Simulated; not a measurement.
# Optical response of a layer of ZnCl2 (model structure)

A sheet has no bulk dielectric constant, so the results for ZnCl2 (model structure) are given per area. The structure is a model built here, which may or may not match a known phase.

Program: an electronic-structure code. Level of theory: DFT, PBE, plane-wave PAW, default files, scalar-relativistic, independent-particle optical response without local fields. Results are calculated unless marked as measured.

**1. Set-up**

The cell holds 3 atoms: 1 Zn and 2 Cl. Its edges and angles: a = 3.881 Å, b = 3.878 Å, c = 29.121 Å, α = 90.0°, β = 90.0°, γ = 89.9°. All Cd replaced by Zn in a single layer of CdCl2. Vacuum lies along c. The height across the vacuum is the one that the program set for its solve, not the one typed.

**2. Relaxation**

The structure was built or cut out here, so it is relaxed before any spectrum is computed.

This step: DFT, PBE, plane-wave PAW, default files, scalar-relativistic, relaxation.

Contents of input.yaml:

```yaml
crystal:
  lattice:
    - [3.88116114, 0.0, 0.0]
    - [0.0061803, 3.87814269, 0.0]
    - [0.0, 0.0, 18.82076046]
  atoms:
    - { symbol: Zn, position: [0.00858746, 0.49800599, 0.50011409] }
    - { symbol: Cl, position: [0.0, 0.0, 0.42932621] }
    - { symbol: Cl, position: [0.50758646, 0.51474692, 0.57067379] }
  periodic: [true, true, false]
kpoints:
  mp_grid: { grid: [7, 7, 1] }
scf:
  occupations: { method: fermi_dirac, width: 0.05 }
hamiltonian:
  xc: pbe
  pseudopotentials: { kind: paw }
output:
  forces: true
  stress: true
relax:
  f_tol: 0.02
  max_steps: 50
  cell: {}
```

The run is started by

```sh
$ dft run input.yaml --threads 4 --pin off --max-ram 8192MiB --backend cpu --events-out ev --progress --plain --runs-dir out
```

Numbers of over 12 decimals in the logs are rounded to 6 here.

Log:

```text
Warning: crystal.periodic: the lattice vector that does not repeat stood 0.000° off the slab's normal, 18.821 Å along it as the deck builds it. The run solves the slab on a vector along the normal, 29.121 Å long, with every atom where it was (on the deck's vector they left 16.16 Å outside them, and the widest stretch free of ions among them is 1.33 Å). A fractional position that the run reports is one of the run's ce [...]
crystal.periodic: the lattice vector that does not repeat stood 0.000° off the slab's normal, 18.821 Å along it as the deck builds it. The run solves the slab on a vector along the normal, 29.121 Å long, with every atom where it was (on the deck's vector they left 16.16 Å outside them, and the widest stretch free of ions among them is 1.33 Å). A fractional position that the run reports is one of the run's cell, which [...]
Engine: dft, x86_64-unknown-linux-gnu
Pseudopotentials: kind: paw
Pseudopotential: Zn, paw, valence charge 12, recommended cutoff 420 eV (normal), Zn.paw
Pseudopotential: Cl, paw, valence charge 7, recommended cutoff 420 eV (normal), Cl.paw
Functional definition: PBE
  parameter kappa = 0.804
  parameter beta = 0.066725
  exchange = pbe_x(kappa = kappa, mu = beta*pi^2/3)
  correlation = pbe_c(beta = beta)
Crystal: 3 atoms, lattice volume = 438.314 Å³
Basis set: ecut = 420 eV, 8657 PW (Γ), exchange–correlation on 54×54×400 points (8 copies of the dense FFT grid, shifted against one another)
Bands: 17, of which v1, the nominal top of the filled ones, is band 13 counted from 1 (12 counted from 0)
Symmetry: 1 space group operations
Space group: P1 (ITA 1), of the structure as read, at distance tolerance 7.6e-5 Å
k-points: 25 of 49 (time reversal used)
Non-local potential: Zn, projectors of the file, l = 0: 2, l = 1: 2, l = 2: 3, l = 3: 1
Non-local potential: Cl, projectors of the file, l = 0: 2, l = 1: 2, l = 2: 2
PAW form: soft (Blöchl's): semilocal exchange-correlation on the pseudo side does not see the compensation charge
PAW one-centre angular grid: Zn, 590 points (default); XC on 64 Gauss nodes
PAW one-centre angular grid: Cl, 110 points (default); XC on 64 Gauss nodes
Initial density: superposition of atomic densities (neutral atoms: chi_scale 0, normalization atom), corrected by the library's trained network
Initial wavefunctions: pseudopotential atomic-orbital guess
Functional: x = pbe(κ = 0.804, μ = 0.219515), c = pbe(β = 0.066725)
SCF iter   1: F=—  HF=-5481.426519 eV  |F-HF|=—  |Δ(HF+E_count)|=         —  Δρ=2.38e-4  dr2=2.67e-4  ethr=1.77e-3  ⟨swp⟩=10.3  Hψ=3448  notcnv=0
preconditioner: auto → Resta (q_TF=auto, 1.704 Å⁻¹)  ε∞=1.6  [insulator: Δε(μ)=3.966 eV  Ē_g=11.805 eV  σ=0.050 eV  W_gap=1.00  n_scr=34 (ndim 8)  ℏωp=9.0 eV  f_vac=0.794  D(μ)=0.00/eV (n_scr^D=0)  ε∞_Penn≈1.6  vacuum switching on, ρ_ref=1.0e-2 e/Å³]
SCF iter   2: F=—  HF=-5481.428426 eV  |F-HF|=—  |Δ(HF+E_count)|=   1.91e-3  Δρ=1.94e-4  dr2=2.73e-4  ethr=1.03e-6  ⟨swp⟩=4.0  Hψ=1509  notcnv=0
SCF iter   3: F=—  HF=-5481.428633 eV  |F-HF|=—  |Δ(HF+E_count)|=   2.08e-4  Δρ=7.72e-5  dr2=1.92e-5  ethr=1.03e-6  ⟨swp⟩=2.0  Hψ=669  notcnv=0
SCF iter   4: F=—  HF=-5481.428578 eV  |F-HF|=—  |Δ(HF+E_count)|=   5.51e-5  Δρ=3.08e-5  dr2=4.76e-6  ethr=7.38e-8  ⟨swp⟩=2.0  Hψ=818  notcnv=0
SCF iter   5: F=—  HF=-5481.428592 eV  |F-HF|=—  |Δ(HF+E_count)|=   1.36e-5  Δρ=2.54e-5  dr2=4.41e-6  ethr=1.83e-8  ⟨swp⟩=3.1  Hψ=867  notcnv=0
SCF iter   6: F=—  HF=-5481.428592 eV  |F-HF|=—  |Δ(HF+E_count)|=   1.58e-7  Δρ=1.05e-5  dr2=1.11e-6  ethr=1.70e-8  ⟨swp⟩=2.8  Hψ=717  notcnv=0
SCF iter   7: F=-5481.428592 eV  HF=-5481.428592 eV  |F-HF|=2.07e-8  |Δ(HF+E_count)|=   3.23e-7  Δρ=1.71e-6  dr2=3.40e-8  ethr=3.85e-10  ⟨swp⟩=4.3  Hψ=2138  notcnv=0
SCF 1 converged in 7 iterations: F = -5481.428592 eV  dr2 = 3.40e-8
  greatest PAW one-centre occupation: 0.987 electrons in one spin orbital (limit 2), on the Zn atom at site 0 (counted from 0), in its partial waves of l = 2
relax step   1: F+E_penalty+E_count = -5481.42859181 eV  Δ(F+E_penalty+E_count) = +0.000e0 eV  max|allowed force component| = 2.715e-1 eV/Å  Δτ_max = 0.0000 Å  P = -1.436 N/m  Ω = 438.314 Å³  fix = [c, alpha, beta]  reactions: c +0.000 N/m; alpha +0.000, beta +0.000 N/m/rad  (7 SCF iters, dr2 threshold 1.00e-7 eV, accepted)
Crystal: 3 atoms, lattice volume = 429.606 Å³
Basis set: ecut = 420 eV, 8453 PW (Γ), exchange–correlation on 54×54×400 points (8 copies of the dense FFT grid, shifted against one another)
Initial density: handed on by an earlier stage of this run
Initial wavefunctions: those handed on with the density
iter 1 solved again at ethr=2.71e-6 eV; its pass at ethr=3.10e-3 eV (dr2=7.05e-4 eV) is discarded
SCF iter   1: F=—  HF=-5481.456061 eV  |F-HF|=—  |Δ(HF+E_count)|=         —  Δρ=4.20e-4  dr2=7.40e-4  ethr=2.71e-6  ⟨swp⟩=3.3  Hψ=3575  notcnv=0
preconditioner: auto → Resta (q_TF=auto, 1.710 Å⁻¹)  ε∞=1.6  [insulator: Δε(μ)=4.081 eV  Ē_g=11.886 eV  σ=0.050 eV  W_gap=1.00  n_scr=34 (ndim 8)  ℏωp=9.1 eV  f_vac=0.794  D(μ)=0.00/eV (n_scr^D=0)  ε∞_Penn≈1.6  vacuum switching on, ρ_ref=1.0e-2 e/Å³]
SCF iter   2: F=—  HF=-5481.455907 eV  |F-HF|=—  |Δ(HF+E_count)|=   1.54e-4  Δρ=2.05e-4  dr2=1.02e-4  ethr=2.71e-6  ⟨swp⟩=2.0  Hψ=568  notcnv=0
SCF iter   3: F=—  HF=-5481.455777 eV  |F-HF|=—  |Δ(HF+E_count)|=   1.30e-4  Δρ=5.60e-5  dr2=1.14e-5  ethr=3.91e-7  ⟨swp⟩=2.5  Hψ=763  notcnv=0
SCF iter   4: F=—  HF=-5481.455780 eV  |F-HF|=—  |Δ(HF+E_count)|=   2.67e-6  Δρ=3.21e-5  dr2=3.63e-6  ethr=4.37e-8  ⟨swp⟩=2.6  Hψ=816  notcnv=0
SCF iter   5: F=-5481.455779 eV  HF=-5481.455779 eV  |F-HF|=5.89e-9  |Δ(HF+E_count)|=   7.78e-7  Δρ=6.48e-6  dr2=1.12e-7  ethr=1.15e-9  ⟨swp⟩=4.5  Hψ=2391  notcnv=0
SCF 2 converged in 5 iterations: F = -5481.455779 eV  dr2 = 1.12e-7
  greatest PAW one-centre occupation: 0.986 electrons in one spin orbital (limit 2), on the Zn atom at site 0 (counted from 0), in its partial waves of l = 2
relax step   2: F+E_penalty+E_count = -5481.45577914 eV  Δ(F+E_penalty+E_count) = -2.719e-2 eV  max|allowed force component| = 1.081e-1 eV/Å  Δτ_max = 0.0167 Å  P = -0.924 N/m  Ω = 429.606 Å³  energy of the carried Pulay correction = +3.464e-4 eV  fix = [c, alpha, beta]  reactions: c +0.000 N/m; alpha +0.000, beta +0.000 N/m/rad  (5 SCF iters, dr2 threshold 3.00e-7 eV, accepted)
Crystal: 3 atoms, lattice volume = 408.134 Å³
Basis set: ecut = 420 eV, 7961 PW (Γ), exchange–correlation on 54×54×400 points (8 copies of the dense FFT grid, shifted against one another)
iter 1 solved again at ethr=1.09e-5 eV; its pass at ethr=3.10e-3 eV (dr2=2.84e-3 eV) is discarded
SCF iter   1: F=—  HF=-5481.478675 eV  |F-HF|=—  |Δ(HF+E_count)|=         —  Δρ=9.32e-4  dr2=2.95e-3  ethr=1.09e-5  ⟨swp⟩=3.8  Hψ=3899  notcnv=0
preconditioner: auto → Resta (q_TF=auto, 1.724 Å⁻¹)  ε∞=1.6  [insulator: Δε(μ)=4.272 eV  Ē_g=12.028 eV  σ=0.050 eV  W_gap=1.00  n_scr=26 (ndim 8)  ℏωp=9.4 eV  f_vac=0.791  D(μ)=0.00/eV (n_scr^D=0)  ε∞_Penn≈1.6  vacuum switching on, ρ_ref=1.0e-2 e/Å³]
SCF iter   2: F=—  HF=-5481.478202 eV  |F-HF|=—  |Δ(HF+E_count)|=   4.74e-4  Δρ=4.55e-4  dr2=5.77e-4  ethr=1.09e-5  ⟨swp⟩=2.0  Hψ=751  notcnv=0
SCF iter   3: F=—  HF=-5481.478224 eV  |F-HF|=—  |Δ(HF+E_count)|=   2.23e-5  Δρ=9.18e-5  dr2=5.25e-5  ethr=2.22e-6  ⟨swp⟩=2.2  Hψ=755  notcnv=0
SCF iter   4: F=—  HF=-5481.478072 eV  |F-HF|=—  |Δ(HF+E_count)|=   1.52e-4  Δρ=3.22e-5  dr2=6.41e-6  ethr=2.02e-7  ⟨swp⟩=3.4  Hψ=1013  notcnv=0
SCF iter   5: F=—  HF=-5481.478071 eV  |F-HF|=—  |Δ(HF+E_count)|=   5.91e-7  Δρ=1.56e-5  dr2=6.12e-7  ethr=2.47e-8  ⟨swp⟩=2.1  Hψ=712  notcnv=0
SCF iter   6: F=-5481.478071 eV  HF=-5481.478071 eV  |F-HF|=6.82e-9  |Δ(HF+E_count)|=   2.07e-7  Δρ=4.18e-6  dr2=6.81e-8  ethr=1.15e-9  ⟨swp⟩=6.0  Hψ=2022  notcnv=0
SCF 3 converged in 6 iterations: F = -5481.478071 eV  dr2 = 6.81e-8
relax step   3: F+E_penalty+E_count = -5481.47807131 eV  Δ(F+E_penalty+E_count) = -2.229e-2 eV  max|allowed force component| = 8.217e-2 eV/Å  Δτ_max = 0.0307 Å  P = +0.035 N/m  Ω = 408.134 Å³  energy of the carried Pulay correction = +1.231e-3 eV  fix = [c, alpha, beta]  reactions: c +0.000 N/m; alpha +0.000, beta +0.000 N/m/rad  (6 SCF iters, dr2 threshold 3.00e-7 eV, accepted)
[...]
relax step   4: F+E_penalty+E_count = -5481.47978103 eV  Δ(F+E_penalty+E_count) = -1.710e-3 eV  max|allowed force component| = 1.069e-2 eV/Å  Δτ_max = 0.0176 Å  P = -0.005 N/m  Ω = 404.899 Å³  energy of the carried Pulay correction = +1.368e-3 eV  fix = [c, alpha, beta]  reactions: c +0.000 N/m; alpha -0.000, beta -0.000 N/m/rad  (5 SCF iters, dr2 threshold 3.00e-7 eV, accepted)
Basis set: ecut = 420 eV, 7913 PW (Γ), exchange–correlation on 50×50×400 points (8 copies of the dense FFT grid, shifted against one another)
Initial wavefunctions: pseudopotential atomic-orbital guess (no wavefunctions were taken with the density)
iter 1 solved again at ethr=1.56e-6 eV; its pass at ethr=3.10e-3 eV (dr2=4.05e-4 eV) is discarded
SCF iter   1: F=—  HF=-5481.478616 eV  |F-HF|=—  |Δ(HF+E_count)|=         —  Δρ=4.49e-5  dr2=2.56e-6  ethr=1.56e-6  ⟨swp⟩=4.0  Hψ=4901  notcnv=0
preconditioner: auto → Resta (q_TF=auto, 1.726 Å⁻¹)  ε∞=1.6  [insulator: Δε(μ)=4.250 eV  Ē_g=12.001 eV  σ=0.050 eV  W_gap=1.00  n_scr=28 (ndim 8)  ℏωp=9.4 eV  f_vac=0.790  D(μ)=0.00/eV (n_scr^D=0)  ε∞_Penn≈1.6  vacuum switching on, ρ_ref=1.0e-2 e/Å³]
SCF iter   2: F=—  HF=-5481.478467 eV  |F-HF|=—  |Δ(HF+E_count)|=   1.49e-4  Δρ=5.47e-5  dr2=5.72e-6  ethr=9.84e-9  ⟨swp⟩=3.0  Hψ=991  notcnv=0
SCF iter   3: F=—  HF=-5481.478468 eV  |F-HF|=—  |Δ(HF+E_count)|=   5.88e-7  Δρ=1.00e-5  dr2=3.62e-7  ethr=9.84e-9  ⟨swp⟩=2.2  Hψ=700  notcnv=0
SCF iter   4: F=—  HF=-5481.478467 eV  |F-HF|=—  |Δ(HF+E_count)|=   4.75e-7  Δρ=1.59e-6  dr2=8.10e-9  ethr=1.39e-9  ⟨swp⟩=2.4  Hψ=735  notcnv=0
SCF iter   5: F=—  HF=-5481.478467 eV  |F-HF|=—  |Δ(HF+E_count)|=   2.27e-9  Δρ=6.45e-7  dr2=7.87e-10  ethr=3.11e-11  ⟨swp⟩=3.2  Hψ=891  notcnv=0
SCF iter   6: F=—  HF=-5481.478467 eV  |F-HF|=—  |Δ(HF+E_count)|=   1.74e-9  Δρ=1.61e-7  dr2=8.86e-11  ethr=3.03e-12  ⟨swp⟩=2.0  Hψ=719  notcnv=0
SCF iter   7: F=-5481.478467 eV  HF=-5481.478467 eV  |F-HF|=3.82e-11  |Δ(HF+E_count)|=  1.24e-10  Δρ=4.90e-8  dr2=1.53e-11  ethr=1.00e-12  ⟨swp⟩=8.0  Hψ=2669  notcnv=0
SCF 5 converged in 7 iterations: F = -5481.478467 eV  dr2 = 1.53e-11
relax step   5: F+E_penalty+E_count = -5481.47846731 eV  Δ(F+E_penalty+E_count) = +1.314e-3 eV  max|allowed force component| = 1.118e-2 eV/Å  Δτ_max = 0.0000 Å  P = -0.008 N/m  Ω = 404.899 Å³  fix = [c, alpha, beta]  reactions: c +0.000 N/m; alpha -0.000, beta -0.000 N/m/rad  stress off target by 9.89e-3 N/m on what of the cell is left free  SCF on the basis re-selected at this cell (its energy is not comparable with the rows above)  (7 SCF iters)
basis re-selected at this cell: Δ(F+E_penalty+E_count) = +1.314e-3 eV, ΔP = -0.002 N/m vs the last step (what re-selecting the basis moved, of the pressure what is left beyond the Pulay correction that the steps carried, after the strain that the cell walked since its last selection, with what the two solves' SCF thresholds leave and, on support functions, any second-order correction that the steps lacked; it is no measure of the basis error at this ecutwfc). The dense FFT grid was sized anew with the basis: this SCF ran on 25×25×200 points, the steps before it on 27×27×200, so part of this shift can come from that change (see relax.cell in the input reference). [rest of the remark cut]
SCF converged after 7 iterations
Free energy (F): -5481.478467 eV
Harris-Foulkes:  -5481.478467 eV  (|F-HF|=3.82e-11)
Internal energy: -5481.478467 eV  (E = F + TS)
E sigma→0 (E₀):  -5481.478467 eV
Fermi energy:    -5.624851 eV
--- Per-component energies (eV) ---
  E_band       = -321.412350
  E_kinetic    = 451.452420
  E_local      = -29014.598065  (includes V_loc(G=0)·N_el)
  E_nonlocal   = 674.733046
  E_hartree    = 14128.438261
  E_xc         = -349.487503
  E_vxc        = -293.442279  (∫ρ·V_xc dr)
  E_paw        = -3149.884429  (= ΣΔE_a)
  E_vpaw       = -396.433895  (= ΣTr[D̂ρ^β])
  E_aug_tail   = -0.000183  (compensation charges beyond the density's cutoff)
  E_ewald      = 11777.867985
  E_smearing   = -0.000000  (= −TS)
  E_closure    = -0.000000  (closes the sum)
  Σ components = -5481.478467   (vs F -5481.478467, Δ=0.00e0)
--- Forces (eV/Å), atoms counted from 1 ---
  atom   1  Zn    -0.00050136     0.00088231     0.00012493
  atom   2  Cl     0.00011695    -0.00048761    -0.01118220
  atom   3  Cl     0.00038941    -0.00038993     0.01105682
  max |Σ_I F_I| component: 5.00e-6 eV/Å
--- 2D stress c σ (N/m, compression-positive) ---
       -0.006743      -0.002022       0.000000
       -0.002022      -0.008586       0.000000
        0.000000       0.000000      -0.000000
  P = ½ c Tr σ = -0.0077 N/m
--- Relaxed structure (4 steps of the walk, 4 accepted, 1 SCFs on fresh bases) ---
  F+E_penalty+E_count = -5481.47846731 eV   max|allowed force component| = 1.118e-2 eV/Å   (the final SCF, on the basis selected at the relaxed cell)
  cell:  # Å, volume = 404.8989 Å³
    - [3.728713, -0.000784915, 0]
    - [0.00515324, 3.728963, 0]
    - [0, 0, 29.120538]
  atoms:
    - { symbol: Zn, position: [0.00542967, 0.504159, 0.323176] }
    - { symbol: Cl, position: [0.00534823, 0.00422017, 0.276642] }
    - { symbol: Cl, position: [0.505396, 0.504374, 0.369715] }
```

Elapsed: 11 s, on 4 threads of Intel Xeon 6975P-C (Granite Rapids), shared host; peak memory 0.76 GiB; 40 s of CPU time.

With the open boundary the program solves in a cell lengthened to 29.1 Å along the normal; volumes below are of that cell.

Step by step:

| step | energy less that of the first step (eV) | largest force component (eV/Å) | volume (Å³) |
| --- | --- | --- | --- |
| 1 | 0.0000 | 0.2715 | 438.31 |
| 2 | -0.0272 | 0.1081 | 429.61 |
| 3 | -0.0495 | 0.0822 | 408.13 |
| 4 | -0.0512 | 0.0107 | 404.90 |
| 5* | -0.0499 | 0.0112 | 404.90 |

Relaxation steps marked * repeat the geometry before them on a plane-wave basis chosen anew for their cell, so energy and pressure can jump there.

| cell as run | before | after | change |
| --- | --- | --- | --- |
| a (Å) | 3.881 | 3.729 | -3.9 % |
| b (Å) | 3.878 | 3.729 | -3.8 % |
| γ (°) | 89.91 | 89.93 | +0.0 % |

The atoms that moved most (Å, along periodic axes as changes of fractional coordinates times the final cell, across vacuum about the mean position):

| atom | dx | dy | dz | length |
| --- | --- | --- | --- | --- |
| Cl3 | -0.008 | -0.039 | 0.026 | 0.047 |
| Cl2 | 0.020 | 0.016 | -0.024 | 0.035 |
| Zn1 | -0.012 | 0.023 | -0.001 | 0.026 |

The relaxed structure:

```xyz
3
Lattice="3.7287 -0.0008 0.0000 0.0052 3.7290 0.0000 0.0000 0.0000 29.1205" Properties=species:S:1:pos:R:3
Zn    0.0228    1.8800    9.4111
Cl    0.0200    0.0157    8.0559
Cl    1.8871    1.8804   10.7663
```

The relaxation ends with a largest force component of 0.011 eV/Å.

[end of part 1 of 2]

[Logs are printed without paths, hosts, clocks, repeated set-up lines and the standing remarks that a program may print on its own settings, such as how far it seeks lower states.]

[Hosts, paths, dates, database ids (printed as entryN), source tags and the programs' standing remarks are cut or masked in the printed files.]
